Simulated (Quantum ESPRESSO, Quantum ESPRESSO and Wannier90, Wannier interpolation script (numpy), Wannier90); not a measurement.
## Rh: Hall response under strain

Aim: follow the Hall conductivities of Rh as the cell is strained.

Program: Quantum ESPRESSO and Wannier90. Level of theory: PBE, plane waves, spinors with spin–orbit coupling; Wannier interpolation. Results are calculated unless marked as measured.

The database entry behind the starting cell differs from later determinations by our own check (an axis about 0.2 % short against later determinations), so it need not match the best structure at ambient conditions.

## (1) The starting structure

It takes space group Fm-3m (No. 225, cubic). Conventional cell: a = 3.796 Å, b = 3.796 Å, c = 3.796 Å, α = 90.00°, β = 90.00°, γ = 90.00°. Nearest to Rh lie 12 Rh at 2.68 Å.

As a file:

```cif
data_structure
_symmetry_space_group_name_H-M 'P 1'
_symmetry_Int_Tables_number 1
_cell_length_a 2.6840
_cell_length_b 2.6840
_cell_length_c 2.6840
_cell_angle_alpha 60.000
_cell_angle_beta 60.000
_cell_angle_gamma 60.000
_cell_volume 13.67
loop_
_atom_site_label
_atom_site_type_symbol
_atom_site_fract_x
_atom_site_fract_y
_atom_site_fract_z
_atom_site_occupancy
Rh1 Rh 0.00000 0.00000 0.00000 1
```

The cell is taken from the Crystallography Open Database. 

## (2) SCF on spinors, Quantum ESPRESSO

A spin Hall current needs spin–orbit coupling here, so the states are spinors from the start. The run fixes the density and the energy scale for the windows of the Wannier step.

scf.in

```
&control
  calculation = 'scf', prefix = 'w', outdir = './tmp', pseudo_dir = './pseudo'
/
&system
  ibrav = 0, nat = 1, ntyp = 1
  ecutwfc = 75
  occupations = 'smearing', smearing = 'fd', degauss = 0.003675
  nbnd = 29
  noncolin = .true., lspinorb = .true.
/
&electrons
  conv_thr = 1e-09, mixing_beta = 0.4, mixing_mode = 'plain', electron_maxstep = 100
/
CELL_PARAMETERS angstrom
 0.00000000 1.89785000 1.89785000
 1.89785000 0.00000000 1.89785000
 1.89785000 1.89785000 0.00000000
ATOMIC_SPECIES
 Rh 1.0 Rh.upf
ATOMIC_POSITIONS crystal
 Rh 0.00000000 0.00000000 0.00000000
K_POINTS automatic
 9 9 9 0 0 0
```

Started as:

```
$ OMP_NUM_THREADS=1 mpirun -n 8 pw.x -nk 8 -in scf.in > scf.out
```

Log:

```text
[excerpt: banner, timings and solver notes left out]
Program PWSCF v.7.5 starts
     bravais-lattice index     =            0
     lattice parameter (alat)  =       5.0720  a.u.
     unit-cell volume          =      92.2597 (a.u.)^3
     number of atoms/cell      =            1
     number of atomic types    =            1
     number of electrons       =        17.00
     number of Kohn-Sham states=           29
[...]
Called by electrons:
     Called by c_bands:
     Called by *egterg:
     Called by h_psi:
                                        0.00s GPU  (     167 calls)
     General routines
     Parallel routines
=------------------------------------------------------------------------------=
   JOB DONE.
=------------------------------------------------------------------------------=
=------------------------------------------------------------------------------=
   JOB DONE.
=------------------------------------------------------------------------------=
[key lines of the parts left out:]
!    total energy              =    -234.56124227 Ry
the Fermi energy is    22.7923 ev
convergence has been achieved in   8 iterations
```

Elapsed: 4.5 s, on 8 MPI ranks of Intel Xeon at 2.60GHz (Ice Lake), shared host; 34 s of CPU time.

This step gave:

| Property | Result |
| --- | --- |
| Fermi energy | 22.79 eV |

The run, held to time reversal, converged; its Fermi energy lies at 22.79 eV on this program's zero.

## (3) Non-self-consistent run

This interface needs every point of a uniform mesh, without symmetry, and many empty states for the outer window.

nscf.in

```
&control
  calculation = 'nscf', prefix = 'w', outdir = './tmp', pseudo_dir = './pseudo', verbosity = 'low'
/
&system
  ibrav = 0, nat = 1, ntyp = 1
  ecutwfc = 75
  occupations = 'smearing', smearing = 'fd', degauss = 0.003675
  nbnd = 46
  noncolin = .true., lspinorb = .true.
  nosym = .true., noinv = .true.
/
&electrons
  conv_thr = 1e-09, mixing_beta = 0.4, mixing_mode = 'plain', electron_maxstep = 100, diago_full_acc = .true.
/
CELL_PARAMETERS angstrom
 0.00000000 1.89785000 1.89785000
 1.89785000 0.00000000 1.89785000
 1.89785000 1.89785000 0.00000000
ATOMIC_SPECIES
 Rh 1.0 Rh.upf
ATOMIC_POSITIONS crystal
 Rh 0.00000000 0.00000000 0.00000000
K_POINTS crystal
216
 0.0000000000 0.0000000000 0.0000000000 0.00462963
 0.0000000000 0.0000000000 0.1666666667 0.00462963
 0.0000000000 0.0000000000 0.3333333333 0.00462963
 ... (the rest of the uniform mesh)
```

Started as:

```
$ OMP_NUM_THREADS=1 mpirun -n 8 pw.x -nk 8 -in nscf.in > nscf.out
```

Log:

```text
[excerpt: banner, timings and solver notes left out]
[banner, memory and clock lines left out]
     bravais-lattice index     =            0
     lattice parameter (alat)  =       5.0720  a.u.
     unit-cell volume          =      92.2597 (a.u.)^3
     number of atoms/cell      =            1
     number of atomic types    =            1
     number of electrons       =        17.00
     number of Kohn-Sham states=           46
     kinetic-energy cutoff     =      75.0000  Ry
     charge density cutoff     =     300.0000  Ry
[...]
Dense  grid:     7991 G-vectors     FFT dimensions: (  27,  27,  27)
     The potential is recalculated from file :
     ./tmp/w.save/charge-density
     Starting wfcs are   20 randomized atomic wfcs +   26 random wfcs
     Band Structure Calculation
     End of band structure calculation
     Number of k-points >= 100: set verbosity='high' to print the bands.
     the Fermi energy is    22.6702 ev
     (compare with:    22.7923 eV, computed in scf)
     XML data file, pseudopotentials, collected wavefunctions
                                        0.00s GPU  (     862 calls)
                                        0.00s GPU  (     862 calls)
```

Elapsed: 26 s, on 8 MPI ranks; 3.4 min of CPU time.

## (4) The interface to Wannier90

Overlaps between neighbouring points give spreads and the position operator; the spin matrices serve the spin current.

pw2wan.in

```
&inputpp
  outdir = './tmp', prefix = 'w', seedname = 'w'
  write_mmn = .true., write_amn = .true., write_spn = .true., spn_formatted = .true.
/
```

Started as:

```
$ OMP_NUM_THREADS=1 mpirun -n 8 pw2wannier90.x -in pw2wan.in > pw2wannier90.out
```

Log:

```text
[excerpt: banner, timings and solver notes left out]
[banner, memory and clock lines left out]
     Reading nscf_save data
     ./tmp/w.save/
     IMPORTANT: XC functional enforced from input :
     Exchange-correlation= PBE
                           (   1   4   3   4   0   0   0)
     Any further DFT definition will be discarded
     Please, verify this is what you really want
     Reading collected, re-writing distributed wavefunctions
      Spin CASE ( non-collinear )
  Wannier mode is: standalone
  -----------------
  *** Reading nnkp
  -----------------
[...]
0.000000    0.000000    0.000000  1  1  1    1.000000
[... cut ...]
  *** Compute  A projections
  Number of local k points =      216
  AMN calculated
  ---------------
  *** Compute  M
  ---------------
  Number of local k points =      216
  MMN calculated
  ------------------
  *** Compute  Spin
  ------------------
  Number of local k points =      216
  SPIN calculated
  *** Orbital terms are not computed
  *** SHC terms are not computed
  ----------------
  *** Write bands
  ----------------
  *** Plot info is not printed
  *** Parity info is not printed
  ------------
  *** Stop pp
  ------------
     Internal routines:
     Internal routines:
```

Run time: 13 s. Hardware: 8 MPI ranks; 99 s of CPU time.

## (5) Wannier90

The subspace is chosen for smoothness across the zone with the frozen states kept; with no localisation steps the functions are the projections of the trial orbitals on that subspace.

w.win

```
num_wann = 18
num_bands = 38
exclude_bands = 1-8
dis_win_max = 65.16
dis_froz_max = 25.79
dis_num_iter = 100
dis_conv_tol = 1e-7
dis_mix_ratio = 0.8
num_iter = 0
conv_tol = 1e-6
conv_window = 4
num_print_cycles = 50
guiding_centres = true
spinors = true
spn_formatted = true
write_u_matrices = true
begin projections
f=0.000000,0.000000,0.000000:s;p;d
end projections
begin unit_cell_cart
ang
 0.00000000 1.89785000 1.89785000
 1.89785000 0.00000000 1.89785000
 1.89785000 1.89785000 0.00000000
end unit_cell_cart
begin atoms_frac
Rh 0.00000000 0.00000000 0.00000000
end atoms_frac
mp_grid = 6 6 6
begin kpoints
 0.0000000000 0.0000000000 0.0000000000
 0.0000000000 0.0000000000 0.1666666667
 0.0000000000 0.0000000000 0.3333333333
 ... (the rest of the uniform mesh)
end kpoints
```

Started as:

```
$ OMP_NUM_THREADS=1 mpirun -n 8 wannier90.x w > wannier90.out
```

Log:

```text
[excerpt: banners, tables of k-points and intermediate centres left out]
                                    SYSTEM
                                    ------
                              Lattice Vectors (Ang)
                    a_1     0.000000   1.897850   1.897850
                    a_2     1.897850   0.000000   1.897850
                    a_3     1.897850   1.897850   0.000000
                   Unit Cell Volume:      13.67148  (Ang^3)
                        Reciprocal-Space Vectors (Ang^-1)
                    b_1    -1.655343   1.655343   1.655343
[...]
 All done: wannier90 exiting
```

This step gave:

```yaml
gauge_invariant_spread: 14.16 Å²
diagonal_spread: 9.67e-4 Å²
off_diagonal_spread: 10.80 Å²
total_spread: 24.96 Å²
```

Interpolated by postw90 (geninterp) along a path through the zone, the model misses the run's bands near the Fermi energy by 22 meV r.m.s. (157 meV at most).

## (6) Berry-phase sums

Now the model is summed over the zone. Several meshes show the convergence; the finer ones use the symmetry of the state to skip equivalent points.

A script takes Wannier90's subspace and gauge as they are, with no iterations of its own, and reads the exact spin matrices. Pairs of states closer than 0.02 eV are damped in the spin and orbital sums (the key broadening serves the optics alone). Meshes are rounded to multiples of the Wannier mesh, and the results are averaged over the point group, which imposes its zeros and equalities. 

berry.in

```
seed = w
model = wannier90
reduce_mesh = true
fermi_energy = 22.79232
temperature = 300
threads = 8
electrons = 9
meshes = 42 42 42  96 96 96  144 144 144
outer_window = 14.64 65.16
frozen_window = 14.64 25.79
broadening = 0.2
```

Started as:

```
$ python berry.py berry.in
```

Log:

```text
Wannier interpolation of Berry-phase quantities

 bands 38, functions 18, k-points 216 (6 6 6), neighbours 8
 states in the outer window: 30 to 36; frozen: 10 to 12
 subspace: Omega_I = 14.1592 A^2 [...]; least singular value of the projections 1.24e-01; [...]; share on the trial orbitals 0.9923
 total spread 24.9570 A^2
   n      centre (A)                     spread (A^2)
   1    0.0000    0.0000    0.0000     2.1005
   2    0.0000    0.0000    0.0000     2.1005
   3    0.0000    0.0000    0.0000     2.2376
   4    0.0000    0.0000    0.0000     2.2376
   5    0.0000    0.0000    0.0000     2.2376
   6    0.0000    0.0000    0.0000     2.2376
[...]
sums are averaged over 96 operations of the point group (48 with time reversal)
 Fermi level of the model for 9 electrons at 300 K: 22.8478 eV (+56 meV from the typed one)
 model ready after 3 s

 anomalous Hall conductivity at the Fermi level (S/cm)
   mesh            T = 0: yz          zx          xy    |  T: yz          zx          xy       seconds   points summed
   42   42   42          0.0         0.0         0.0  |         0.0         0.0         0.0       6.1     74088
   96   96   96          0.0         0.0         0.0  |         0.0         0.0         0.0       2.7     31320
  144  144  144          0.0         0.0         0.0  |         0.0         0.0         0.0       7.3     89208
 mesh 42 42 42: spin Hall z:xy x:yz y:zx     974.6     974.6     974.6; orbital    5430.0    5430.0    5430.0; Nernst   0.000   0.000   0.000
 mesh 96 96 96: spin Hall z:xy x:yz y:zx     980.7     980.7     980.7; orbital    5431.3    5431.3    5431.3; Nernst   0.000   0.000   0.000
 mesh 144 144 144: spin Hall z:xy x:yz y:zx     980.3     980.3     980.3; orbital    5434.9    5434.9    5434.9; Nernst   0.000   0.000   0.000
 largest part removed by the averaging on the shifted mesh 42 42 42 (noise of model and mesh): ahc 0, shc 12, ohc 21

 at the Fermi level, T = 300 K: states below 9.000, density of states 1.267 /eV a cell
[...]
plasma energies xx yy zz (eV):    9.834    9.834    9.834
[...]
spin Hall conductivity ((hbar/e) S/cm); rows current, columns field
   x         0.0        0.0        0.0
             0.0        0.0      980.3
             0.0     -980.3        0.0
   y         0.0        0.0     -980.3
             0.0        0.0        0.0
           980.3        0.0        0.0
   z         0.0      980.3        0.0
          -980.3        0.0        0.0
             0.0        0.0        0.0
 orbital (atom-centred) Hall conductivity ((hbar/e) S/cm); rows current, columns field
   x         0.0        0.0        0.0
             0.0        0.0     5434.9
             0.0    -5434.9        0.0
   y         0.0        0.0    -5434.9
             0.0        0.0        0.0
          5434.9        0.0        0.0
   z         0.0     5434.9        0.0
         -5434.9        0.0        0.0
             0.0        0.0        0.0
[...]
done after 19 s
```

It took 20 s on 8 threads; peak memory 0.27 GiB.

Counting electrons on the dense mesh moves the Fermi energy by +56 meV from the typed one; the mesh and smearing of the self-consistent run and the miss of the model all enter. All sums of the script use the moved value.

The model follows the run's bands within 1.5 eV of the Fermi energy to 22 meV r.m.s. and 157 meV at worst, inside the 50 and 400 meV that were set as limits.

On the meshes from coarse to fine the spin Hall component z:xy at 300 K reads 975, 981 and 980 (hbar/e) S/cm. The last step changes it by under 1 %, so at the Fermi energy the sum has settled for this model.

T = 300 K, mesh [144, 144, 144]. The spin Hall conductivity, z:xy = x:yz = y:zx by shift of the Fermi energy, zero at the neutral filling:

| shift of the Fermi energy (eV) | spin Hall conductivity, z:xy = x:yz = y:zx ((hbar/e) S/cm) |
| --- | --- |
| -1.50 | -181 |
| -1.40 | -146 |
| -1.30 | -130 |
| -1.20 | -170 |
| -1.10 | -285 |
| -1.00 | -211 |
| -0.90 | -64.2 |
| -0.80 | 21 |
| -0.65 | 137 |
| -0.55 | 214 |
| -0.45 | 292 |
| -0.35 | 366 |
| -0.25 | 479 |
| -0.15 | 637 |
| -0.05 | 850 |
| 0.00 | 980 |
| 0.05 | 1118 |
| 0.15 | 1374 |
| 0.25 | 1466 |
| 0.35 | 1400 |
| 0.45 | 1378 |
| 0.55 | 1329 |
| 0.65 | 1095 |
| 0.80 | 814 |
| 0.90 | 642 |
| 1.00 | 474 |
| 1.10 | 351 |
| 1.20 | 300 |
| 1.30 | 268 |
| 1.40 | 242 |
| 1.50 | 220 |

## (7) The state with spin–orbit coupling, Quantum ESPRESSO

The cell is changed (volume strain -0.060, counted from the unstrained cell), and the chain is run anew.

The cell differs from the one that the last finished run ended in (a 2.684 → 2.629 Å, b 2.684 → 2.629 Å, c 2.684 → 2.629 Å).

Edit scf.in of step 2 so:

```diff
@@ -14,5 +14,5 @@
 CELL_PARAMETERS angstrom
- 0.00000000 1.89785000 1.89785000
- 1.89785000 0.00000000 1.89785000
- 1.89785000 1.89785000 0.00000000
+ 0.00000000 1.85910750 1.85910750
+ 1.85910750 0.00000000 1.85910750
+ 1.85910750 1.85910750 0.00000000
 ATOMIC_SPECIES
@@ -22,2 +22,2 @@
 K_POINTS automatic
- 9 9 9 0 0 0
+ 10 10 10 0 0 0
```

Started as:

```
$ OMP_NUM_THREADS=1 mpirun -n 8 pw.x -nk 8 -in scf.in > scf.out
```

Log:

```text
[excerpt: banner, timings and solver notes left out]
[banner, memory and clock lines left out]
     bravais-lattice index     =            0
     lattice parameter (alat)  =       4.9684  a.u.
     unit-cell volume          =      86.7242 (a.u.)^3
     number of atoms/cell      =            1
     number of atomic types    =            1
     number of electrons       =        17.00
     number of Kohn-Sham states=           29
[...]
The total energy is F=E-TS. E is the sum of the following terms:
     one-electron contribution =     -43.83581190 Ry
     hartree contribution      =      35.79507009 Ry
     xc contribution           =     -37.93567159 Ry
     ewald contribution        =    -188.57788150 Ry
     convergence has been achieved in   7 iterations
     XML data file, charge density, pseudopotentials, collected wavefunctions
                                        0.00s GPU  (     182 calls)
                                        0.00s GPU  (     182 calls)
[key lines of the parts left out:]
!    total energy              =    -234.55514844 Ry
the Fermi energy is    24.7569 ev
```

Wall time 4.6 s (8 MPI ranks).

Numbers from this step:

```
Fermi energy : 24.76 eV
```

The run, held to time reversal, converged; its Fermi energy lies at 24.76 eV on this program's zero.

## (8) Wannier90

Wannier90 is run for this member, with no localisation steps.

Edit w.win of step 5 so:

```diff
@@ -3,4 +3,4 @@
 exclude_bands = 1-8
-dis_win_max = 65.16
-dis_froz_max = 25.79
+dis_win_max = 68.75
+dis_froz_max = 27.76
 dis_num_iter = 100
@@ -21,5 +21,5 @@
 ang
- 0.00000000 1.89785000 1.89785000
- 1.89785000 0.00000000 1.89785000
- 1.89785000 1.89785000 0.00000000
+ 0.00000000 1.85910750 1.85910750
+ 1.85910750 0.00000000 1.85910750
+ 1.85910750 1.85910750 0.00000000
 end unit_cell_cart
```

Started as:

```
$ OMP_NUM_THREADS=1 mpirun -n 8 wannier90.x w > wannier90.out
```

Log:

```text
[excerpt: banners, tables of k-points and intermediate centres left out]
                                    SYSTEM
                                    ------
                              Lattice Vectors (Ang)
                    a_1     0.000000   1.859107   1.859107
                    a_2     1.859107   0.000000   1.859107
                    a_3     1.859107   1.859107   0.000000
                   Unit Cell Volume:      12.85119  (Ang^3)
                        Reciprocal-Space Vectors (Ang^-1)
                    b_1    -1.689839   1.689839   1.689839
[...]
 All done: wannier90 exiting
```

This step gave:

| Property | Result |
| --- | --- |
| gauge-invariant spread | 13.93 Å² |
| diagonal spread | 0.001336 Å² |
| off-diagonal spread | 10.70 Å² |
| total spread | 24.64 Å² |

Interpolated by postw90 (geninterp) along a path through the zone, the model misses the run's bands near the Fermi energy by 33 meV r.m.s. (338 meV at most).

[end of part 1 of 2]

[Logs and program files are shortened in this print: banners, set-up blocks, solver, clock and traceback lines can be left out without a mark of their own.]

[Logs are printed without paths, hosts, clocks, repeated set-up lines and the standing remarks that a program may print on its own settings, such as how far it seeks lower states.]

[Hosts, paths, dates, database ids (printed as entryN), source tags and the programs' standing remarks are cut or masked in the printed files.]

[Where a cell is said to come from a database of computed structures, the database is the Materials Project.]

[Lattice constants of own cells that a recipe calls measured were typed without a cited source.]
